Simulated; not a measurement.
## MgO (Fm-3m):V_O-Zn_Mg, thermodynamic levels from a 54-atom cell

Aim: at which Fermi levels does V_O-Zn_Mg in MgO (Fm-3m) change its charge? The model is a cell of 54 host atoms with 1 site emptied and Zn put on another atom's site.

Main program and level: unnamed code; place-levels on r2SCAN runs: charge-transition levels and formation energies with image-charge correction and potential alignment at the atomic sites; PAW set soft_1.

The experiments to compare with:

“Electronic structure of alkaline earth and post-transition metal oxides” (2009, arxiv:0908.1581) quotes from earlier work for MgO, rocksalt (bulk crystal): band gap (literature experimental gap) 7.83 eV [Literature value based on experiment; other listed experimental values range from 7.7 to …].

## Step 1: The starting structure

The cell holds 53 atoms: 26 Mg, 26 O and 1 Zn. Its edges and angles: a = 8.925 Å, b = 8.925 Å, c = 8.925 Å, α = 60.0°, β = 60.0°, γ = 60.0°. It derives from MgO (space group Fm-3m). Nearest the centre at fractional (0.417, 0.583, 0.583): Zn34 at 1.05 Å, Mg28 at 2.35 Å, Mg32 at 2.35 Å, O12 at 2.35 Å, Mg46 at 2.35 Å, Mg50 at 2.35 Å, O29 at 2.35 Å, O16 at 2.35 Å.

Structure file:

```xyz
53
Lattice="0.0000 6.3112 6.3112 6.3112 0.0000 6.3112 6.3112 6.3112 0.0000" Properties=species:S:1:pos:R:3 pbc="T T T"
Mg    0.0000    0.0000    0.0000
O     2.1037    2.1037    2.1037
Mg    2.1037    2.1037    0.0000
O     4.2075    4.2075    2.1037
Mg    4.2075    4.2075    0.0000
O     6.3112    6.3112    2.1037
Mg    2.1037    0.0000    2.1037
O     4.2075    2.1037    4.2075
Mg    4.2075    2.1037    2.1037
O     6.3112    4.2075    4.2075
Mg    6.3112    4.2075    2.1037
O     8.4150    6.3112    4.2075
Mg    4.2075    0.0000    4.2075
O     6.3112    2.1037    6.3112
Mg    6.3112    2.1037    4.2075
O     8.4150    4.2075    6.3112
Mg    8.4150    4.2075    4.2075
O    10.5187    6.3112    6.3112
Mg    0.0000    2.1037    2.1037
O     2.1037    4.2075    4.2075
Mg    2.1037    4.2075    2.1037
O     4.2075    6.3112    4.2075
Mg    4.2075    6.3112    2.1037
O     6.3112    8.4150    4.2075
Mg    2.1037    2.1037    4.2075
O     4.2075    4.2075    6.3112
Mg    4.2075    4.2075    4.2075
Mg    6.3112    6.3112    4.2075
O     8.4150    8.4150    6.3112
Mg    4.2075    2.1037    6.3112
O     6.3112    4.2075    8.4150
Mg    6.3112    4.2075    6.3112
O     8.4150    6.3112    8.4150
Zn    8.4150    6.3112    6.3112
O    10.5187    8.4150    8.4150
Mg    0.0000    4.2075    4.2075
O     2.1037    6.3112    6.3112
Mg    2.1037    6.3112    4.2075
O     4.2075    8.4150    6.3112
Mg    4.2075    8.4150    4.2075
O     6.3112   10.5187    6.3112
Mg    2.1037    4.2075    6.3112
O     4.2075    6.3112    8.4150
Mg    4.2075    6.3112    6.3112
O     6.3112    8.4150    8.4150
Mg    6.3112    8.4150    6.3112
O     8.4150   10.5187    8.4150
Mg    4.2075    4.2075    8.4150
O     6.3112    6.3112   10.5187
Mg    6.3112    6.3112    8.4150
O     8.4150    8.4150   10.5187
Mg    8.4150    8.4150    8.4150
O    10.5187   10.5187   10.5187
```

Known beforehand: the electronic dielectric constant, 3.24, and the static one, 10.37, from a response run on this crystal (DFPT, PBEsol) at that run's own cell.

The cell's shortest repeat is 8.9 Å.

## Step 2: What was run first

Levels follow from differences of total energies between charge states, each relaxed by itself.

Random displacements of about 0.05 Å break the site symmetry at the start, so that the relaxation can reach a distorted minimum if there is one. Forces are taken at one point at (¼, ¼, ¼). The cell holds 1 electron more than the neutral one, with a uniform background that keeps it neutral on the whole. The electron count is odd, so at least one spin is unpaired; this run locks the moment at 1 μB.

The sampling was tested on the host first: at the k-points planned (1x1x1 shifted 0.25 0.25 0.25) its energy lies 0.020 eV an atom from the dense-mesh value, under the bound of 0.02 eV set for this test; that bounds the host's error, not the defect's.

One state's input; the others differ in charge, spin, start and seed, and in occupations where the table says so.

Contents of qm1_M1.relax/input.yaml:

```yaml
crystal:
  lattice:
    - [0.0, 2.10374764, 2.10374764]
    - [2.10374764, 0.0, 2.10374764]
    - [2.10374764, 2.10374764, 0.0]
  atoms:
    - { symbol: Mg, position: [0.0, 0.0, 0.0] }
    - { symbol: O, position: [0.5, 0.5, 0.5] }
  supercell: [3, 3, 3]
  defects: [{ vacancy: 27 }, { substitution: { at: 34, symbol: Zn } }]
total_charge: -1
basis:
  ecutwfc: 500
  xc_grid: 2
hamiltonian:
  xc: r2scan
  pseudopotentials: { kind: paw, paw: { folder: soft_1 } }
kpoints:
  mp_grid: { grid: [1, 1, 1], shift: [0.25, 0.25, 0.25] }
magnetization:
  spin_polarized: true
  initial_magnetization: 1
  spin_locking: { lock_magnetization: hard }
scf:
  occupations: { method: fixed }
  max_iter: 60
output:
  forces: true
  charged_corrections:
    epsilon: 3.24
    static_epsilon: 10.37
    defect_position: [0.416667, 0.583333, 0.583333]
relax:
  f_tol: 0.02
  max_steps: 80
  random_displacement: { amplitude: 0.05, seed: 3537 }
checkpoint:
  write: "../qm1_M1.relax.run"
  compress: false
  write_wavefunctions: true
  write_every: 100000
```

Command:

```
$ dft run input.yaml --threads 4 --pin off --max-ram 15073MiB --backend cpu --events-out ev --progress --plain --runs-dir out
```

The relaxed structure is kept and the sampling changed to a 2×2×2 shifted mesh.

The run of this state that the levels use, under r2SCAN:

Contents of qm1_M1.point/input.yaml:

```yaml
crystal:
  checkpoint: "../qm1_M1.relax.run"
  host: checkpoint
total_charge: -1
basis:
  ecutwfc: 500
  xc_grid: 2
hamiltonian:
  xc: r2scan
  pseudopotentials: { kind: paw, paw: { folder: soft_1 } }
kpoints:
  mp_grid: { grid: [2, 2, 2], shift: [0.5, 0.5, 0.5] }
magnetization:
  spin_polarized: true
  initial_magnetization: 1
  spin_locking: { lock_magnetization: hard }
scf:
  occupations: { method: fermi_dirac, width: 0.01 }
  max_iter: 60
output:
  forces: true
  eigenvalues: true
  charged_corrections:
    epsilon: 3.24
    static_epsilon: 10.37
    defect_position: [0.416667, 0.583333, 0.583333]
  eigenstates: { localisation: true }
  populations: true
  efg: {}
checkpoint:
  read: "../qm1_M1.relax.run"
  write: "../qm1_M1.point.run"
  compress: false
  write_wavefunctions: false
  write_every: 100000
```

Relaxations under r2SCAN at one point at (¼, ¼, ¼); times on 4 threads of Arm Neoverse V2, shared host:

```csv
charge,moment (μB),occupations,outcome,steps,largest displacement against the far atoms (Å),time
−1,1,fixed,converged,8,0.43,3.3 min
0,0,fixed,converged,7,0.45,74 s
0,2,fixed,converged,7,0.13,2.6 min
+1,1,fixed,converged,5,0.10,2.2 min
+2,0,fixed,converged,5,0.18,62 s
+2,2,fixed,converged,8,0.10,3.4 min
+3,1,fixed,converged,7,0.18,3.6 min
```

Single points under r2SCAN at a 2×2×2 shifted mesh; times on 4 threads of Arm Neoverse V2, shared host:

```csv
charge,moment (μB),occupations,outcome,time
−1,1,fermi-dirac,converged,2.3 min
0,0,fermi-dirac,converged,60 s
0,2,fermi-dirac,converged,2.3 min
+1,1,fermi-dirac,converged,97 s
+2,0,fermi-dirac,converged,55 s
+2,2,fermi-dirac,converged,2.6 min
+3,1,fermi-dirac,converged,2.7 min
```

Distances (Å) from the ideal centre to the nearest atoms after relaxation with r2SCAN:

| charge | moment (μB) | 1. | 2. | 3. | 4. | 5. | 6. |
| --- | --- | --- | --- | --- | --- | --- | --- |
| −1 | 1 | Zn 0.63 | Mg 2.37 | Mg 2.37 | Mg 2.38 | Mg 2.39 | O 2.45 |
| 0 | 0 | Zn 0.61 | O 2.40 | O 2.40 | O 2.41 | O 2.41 | Mg 2.41 |
| 0 | 2 | Zn 1.08 | Mg 2.40 | Mg 2.40 | Mg 2.41 | Mg 2.41 | O 2.43 |
| +1 | 1 | Zn 1.08 | O 2.36 | O 2.36 | O 2.36 | O 2.36 | Mg 2.44 |
| +2 | 0 | Zn 1.20 | O 2.31 | O 2.32 | O 2.32 | O 2.33 | Mg 2.50 |
| +2 | 2 | Zn 1.08 | O 2.30 | O 2.30 | O 2.31 | O 2.31 | Mg 2.44 |
| +3 | 1 | Zn 1.20 | O 2.26 | O 2.26 | O 2.26 | O 2.26 | Mg 2.51 |

## Step 3: place-levels, r2SCAN

A charged cell interacts with its images and the background, and its potential has another zero than the host's. place-levels removes the first by a point-charge model, screened by the static dielectric constant since the ions have relaxed around the charge, and the second by comparing potentials at atoms far from the defect.

The host is a run of the defect-free crystal in the same cutoffs, grids and k-points, so that basis and sampling errors cancel in part in the differences. The host is run in a cell of 2 atoms on a matching mesh. Its band edges are searched through the zone by a band path, so the gap is smaller than, or equal to, that on the mesh. Chemical potentials are energies per atom of O (O2 molecule), Mg (hcp) and Zn (hcp), run with the same functional and cutoff.

Contents of levels.point.yaml:

```yaml
host:
  run: host.point.run
states: [qm1_M1.point.run, q0.point.run, q0_M2.point.run, qp1_M1.point.run, qp2.point.run, qp2_M2.point.run, qp3_M1.point.run]
geometry_from:
  qm1_M1.point.run: qm1_M1.relax.run
  q0.point.run: q0.relax.run
  q0_M2.point.run: q0_M2.relax.run
  qp1_M1.point.run: qp1_M1.relax.run
  qp2.point.run: qp2.relax.run
  qp2_M2.point.run: qp2_M2.relax.run
  qp3_M1.point.run: qp3_M1.relax.run
chemical_potentials:
  O:
    energy: -565.989614
    dataset: <sha256 of the dataset>
  Mg:
    energy: -1926.407918
    dataset: "<sha256 of the dataset>"
  Zn:
    energy: -3325.676395
    dataset: "<sha256 of the dataset>"
epsilon: 3.24
static_epsilon: 10.37
vertical:
  - { from: qm1_M1.point.run, to: qm1_M1.point_neutral.run }
  - { from: qp1_M1.point.run, to: qp1_M1.point_neutral.run }
  - { from: qp2.point.run, to: qp2.point_neutral.run }
  - { from: qp2_M2.point.run, to: qp2_M2.point_neutral.run }
  - { from: qp3_M1.point.run, to: qp3_M1.point_neutral.run }
```

Command:

```
$ dft place-levels levels.point.yaml -- --threads 4 --pin off --max-ram 15073MiB
```

Numbers of over 12 decimals in the logs are rounded to 6 here.

The log of the run:

```text
[... repeated set-up lines and file paths are left out, and long positions are rounded to six places ...]
(+3/+2) 0.032 eV beneath the valence edge (-0.998 eV without the band-filling correction), in the valence band
(+2/+1) 1.681 eV above the valence edge, 3.996 eV under the conduction edge
(+1/0) 2.626 eV above the valence edge, 3.052 eV under the conduction edge
(0/-1) 6.016 eV above the valence edge (+6.135 eV without the band-filling correction), in the conduction band
formation energy of charge +3: +5.153 eV with the Fermi level at the valence edge
formation energy of charge +2: +5.121 eV with the Fermi level at the valence edge
formation energy of charge +1: +6.802 eV with the Fermi level at the valence edge
formation energy of charge 0: +9.428 eV with the Fermi level at the valence edge
formation energy of charge -1: +15.444 eV with the Fermi level at the valence edge
vertical -1 to 0: no energy, since no alignment is typed
  the change from vertical[0].from (qm1_M1.point.run) to vertical[0].to (qm1_M1.point_neutral.run): by its potential at epsilon 3.24 it stands at 0.464 0.542 0.543, with an rms radius of about 2.0 Å (1.0 1.2 1.2 Å across the planes of the cell's vectors); [...]
vertical +1 to 0: no energy, since no alignment is typed
  the change from vertical[1].from (qp1_M1.point.run) to vertical[1].to (qp1_M1.point_neutral.run): by its potential at epsilon 3.24 it stands at 0.480 0.520 0.520, with an rms radius of about 1.4 Å (0.8 0.8 0.8 Å across the planes of the cell's vectors); [...]
vertical +2 to 0: no energy, since no alignment is typed
  the change from vertical[2].from (qp2.point.run) to vertical[2].to (qp2.point_neutral.run): by its potential at epsilon 3.24 it stands at 0.487 0.514 0.513, with an rms radius of about 1.4 Å (0.8 0.8 0.8 Å across the planes of the cell's vectors); [...]
vertical +2 to 0: no energy, since no alignment is typed
  the change from vertical[3].from (qp2_M2.point.run) to vertical[3].to (qp2_M2.point_neutral.run): by its potential at epsilon 3.24 it stands at 0.447 0.555 0.554, with an rms radius of about 2.3 Å (1.3 1.4 1.4 Å across the planes of the cell's vectors); [...]
vertical +3 to 0: no energy, since no alignment is typed
  the change from vertical[4].from (qp3_M1.point.run) to vertical[4].to (qp3_M1.point_neutral.run): by its potential at epsilon 3.24 it stands at 0.466 0.534 0.534, with an rms radius of about 2.1 Å (1.2 1.2 1.2 Å across the planes of the cell's vectors); [...]
  edges by r2scan, gap 5.678 eV; the host is sampled to repeats of 17.85 Å
  the defect's cells are sampled to repeats of 17.85 Å, like sampling
  charge +3: -68304.9232 eV with its correction of +1.727 eV, at epsilon 10.37, aligned at sites: -0.1808 eV, mean over 10 atomic sites at or beyond 4.46 Å from the defect at [0.4167, 0.5833, 0.5833], with +0.000000 for the charge's moments and without [...]
  states[6] (qp3_M1.point.run): levels filled in part (TS 0.005 eV): its energy is of no whole electron's
  charge +2: -68298.2364 eV with its correction of +0.813 eV, at epsilon 10.37, aligned at sites: -0.0980 eV, mean over 10 atomic sites at or beyond 4.46 Å from the defect at [0.4167, 0.5833, 0.5833], with +0.000000 for the charge's moments and without [...]
  charge +1: -68288.8704 eV with its correction of +0.154 eV, at epsilon 10.37, aligned at sites: -0.0987 eV, mean over 10 atomic sites at or beyond 4.46 Å from the defect at [0.4167, 0.5833, 0.5833], with +0.000000 for the charge's moments and without [...]
  charge 0: +0.000 eV for its dipole among its images, +0.481 omitted
  charge -1: -68264.7401 eV with its correction of +0.343 eV, at epsilon 10.37, aligned at sites: -0.0905 eV, mean over 10 atomic sites at or beyond 4.46 Å from the defect at [0.4167, 0.5833, 0.5833], with +0.000000 for the charge's moments and without [...]
  charge +2: states[5] (qp2_M2.point.run) stands 2.268 eV higher, with a moment of 2.00 μB against 0.00
  states[5] (qp2_M2.point.run): levels filled in part (TS 0.004 eV): its energy is of no whole electron's
  charge 0: states[2] (q0_M2.point.run) stands 2.903 eV higher, with a moment of 2.00 μB against 0.00
  of states[6] (qp3_M1.point.run): it parts from the run that its charge is read beside by 3 carriers, of which the mean alone is read, by its potential at epsilon 3.24, taken for that of held ions (one typed too small widens it): that is narrow, but one of [...]
  of states[4] (qp2.point.run): it parts from the run that its charge is read beside by 2 carriers, of which the mean alone is read, by its potential at epsilon 3.24, taken for that of held ions (one typed too small widens it): that is narrow, but one of them [...]
  of states[3] (qp1_M1.point.run): its alignment with the host at atomic sites is doubtful: the cell is too small to show whether the defect's potential has decayed: take a larger one; [...]
  of states[1] (q0.point.run): its alignment with the host at atomic sites is doubtful: the cell is too small to show whether the defect's potential has decayed: take a larger one; [...]
  of states[0] (qm1_M1.point.run): a band-filling correction moves a carrier to the host's band edge, which changes its energy by -0.120 eV; [...]
  of states[5] (qp2_M2.point.run): it parts from the run at its places by a charge that spreads by about 1.4 Å along one vector (1.3 Å or more is wide), by its potential at epsilon 3.24, taken for that of held ions (one typed too small widens it), where the [...]
  of states[2] (q0_M2.point.run): its alignment with the host at atomic sites is doubtful: the cell is too small to show whether the defect's potential has decayed: take a larger one; [...]
  of vertical[0].from (qm1_M1.point.run): stability_check_not_made
  of vertical[1].from (qp1_M1.point.run): stability_check_not_made
  of vertical[2].from (qp2.point.run): it parts from the run that its charge is read beside by 2 carriers, of which the mean alone is read, by its potential at epsilon 3.24, taken for that of held ions (one typed too small widens it): that is narrow, but one [...]
  vertical[3].from (qp2_M2.point.run): levels filled in part (TS 0.004 eV): its energy is of no whole electron's
  of vertical[3].from (qp2_M2.point.run): its moments are held at its close (magnetization.spin_locking), by a field of 1.101 eV a Bohr magneton, and its energy and levels are of the state that this holds: a run that lets them go can end lower; [...]
  vertical[4].from (qp3_M1.point.run): levels filled in part (TS 0.005 eV): its energy is of no whole electron's
  of vertical[4].from (qp3_M1.point.run): stability_check_not_made; [...]
```

It took 0.62 s on 4 threads of Arm Neoverse V2, shared host.

[end of part 1 of 2]

[Logs are printed without paths, hosts, clocks, repeated set-up lines and the standing remarks that a program may print on its own settings, such as how far it seeks lower states.]

[Hosts, paths, dates, database ids (printed as entryN), source tags and the programs' standing remarks are cut or masked in the printed files.]

[Where a table of states has a column of steps, it counts the stored structures, which are thinned; the runs took as many ionic steps or more.]

[A defect's name tells the site on which it was built; relaxed atoms can leave that site.]

[For some hosts the program warned that the k-mesh of the response run may be too coarse for force constants and the static dielectric constant; such warnings are not shown here.]
